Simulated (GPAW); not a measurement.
## HfS2 (P-3m1): how ε∞ follows the gap

The empty bands of HfS2 (P-3m1) are shifted up rigidly by Δ, and ε∞ along x is computed for each shift. x, y and z are the Cartesian axes of the input cell.

The structure is trigonal, space group P-3m1 (No. 164). Conventional cell: a = 3.640 Å, b = 3.640 Å, c = 6.056 Å, α = 90.00°, β = 90.00°, γ = 120.00°. Hf on site a is surrounded by 6 S at 2.54 Å. S on site d is surrounded by 3 Hf at 2.54 Å.

Method: GPAW 26.7.0, PBE, RPA, k-mesh 12×12×5, local fields up to 50 eV, Lorentzian half width 0.15 eV.

Launch of the response step: `OMP_NUM_THREADS=1 python df.py`. The series took 6.9 min in all, its band step included, on 1 thread of Arm Neoverse V1, on a shared host.

| Δ (eV) | ε∞ along x |
| --- | --- |
| 0.00 | 8.602 |
| 0.40 | 7.917 |
| 0.80 | 7.364 |
| 1.20 | ? |
| 1.60 | 6.517 |
| 2.00 | 6.185 |

With one effective transition at E₀ and fixed dipole strength, ε∞ − 1 = A/(E₀ + Δ), so 1/(ε∞ − 1) is linear in Δ.

Working, on the rows shown:

| x = Δ (eV) | y = 1/(ε∞ − 1) |
| --- | --- |
| 0 | 0.131544 |
| 0.4 | 0.144571 |
| 0.8 | 0.157134 |
| 1.6 | 0.181258 |
| 2 | 0.192864 |

Means: x̄ = 0.96, ȳ = 0.16147. Σ(x − x̄)(y − ȳ) = 0.0842, Σ(x − x̄)² = 2.752. Slope = 0.0842 / 2.752 = 0.0306; intercept = ȳ − slope · x̄ = 0.1321. Turned back into ε∞ along x, the line misses the rows shown by at most 0.032.

What does the fit predict for the withheld row, and how well does it do?

At x = 1.2 the line gives y = 0.16882, that is 6.924. The run gave 6.905, so the interpolation is off by 0.019, 0.8 % of the range in the table.

Refitted with all rows, the slope is 0.03063 and the intercept 0.13215. These give E₀ = intercept/slope = 4.3 eV, far above the least direct gap of 1.92 eV: most of the screening comes from transitions well over the edge. Over the first step ε∞ falls by 20 % per eV. Excitons are left out; PBE gaps are as a rule too small. The values come from a sum over the points of one k-mesh and carry its error, which grows as the direct gap shrinks. This version of GPAW has incomplete matrix elements in the optical limit, which can lower ε − 1 by up to a tenth where first-row anions or d states rule. Spin-orbit coupling is left out.
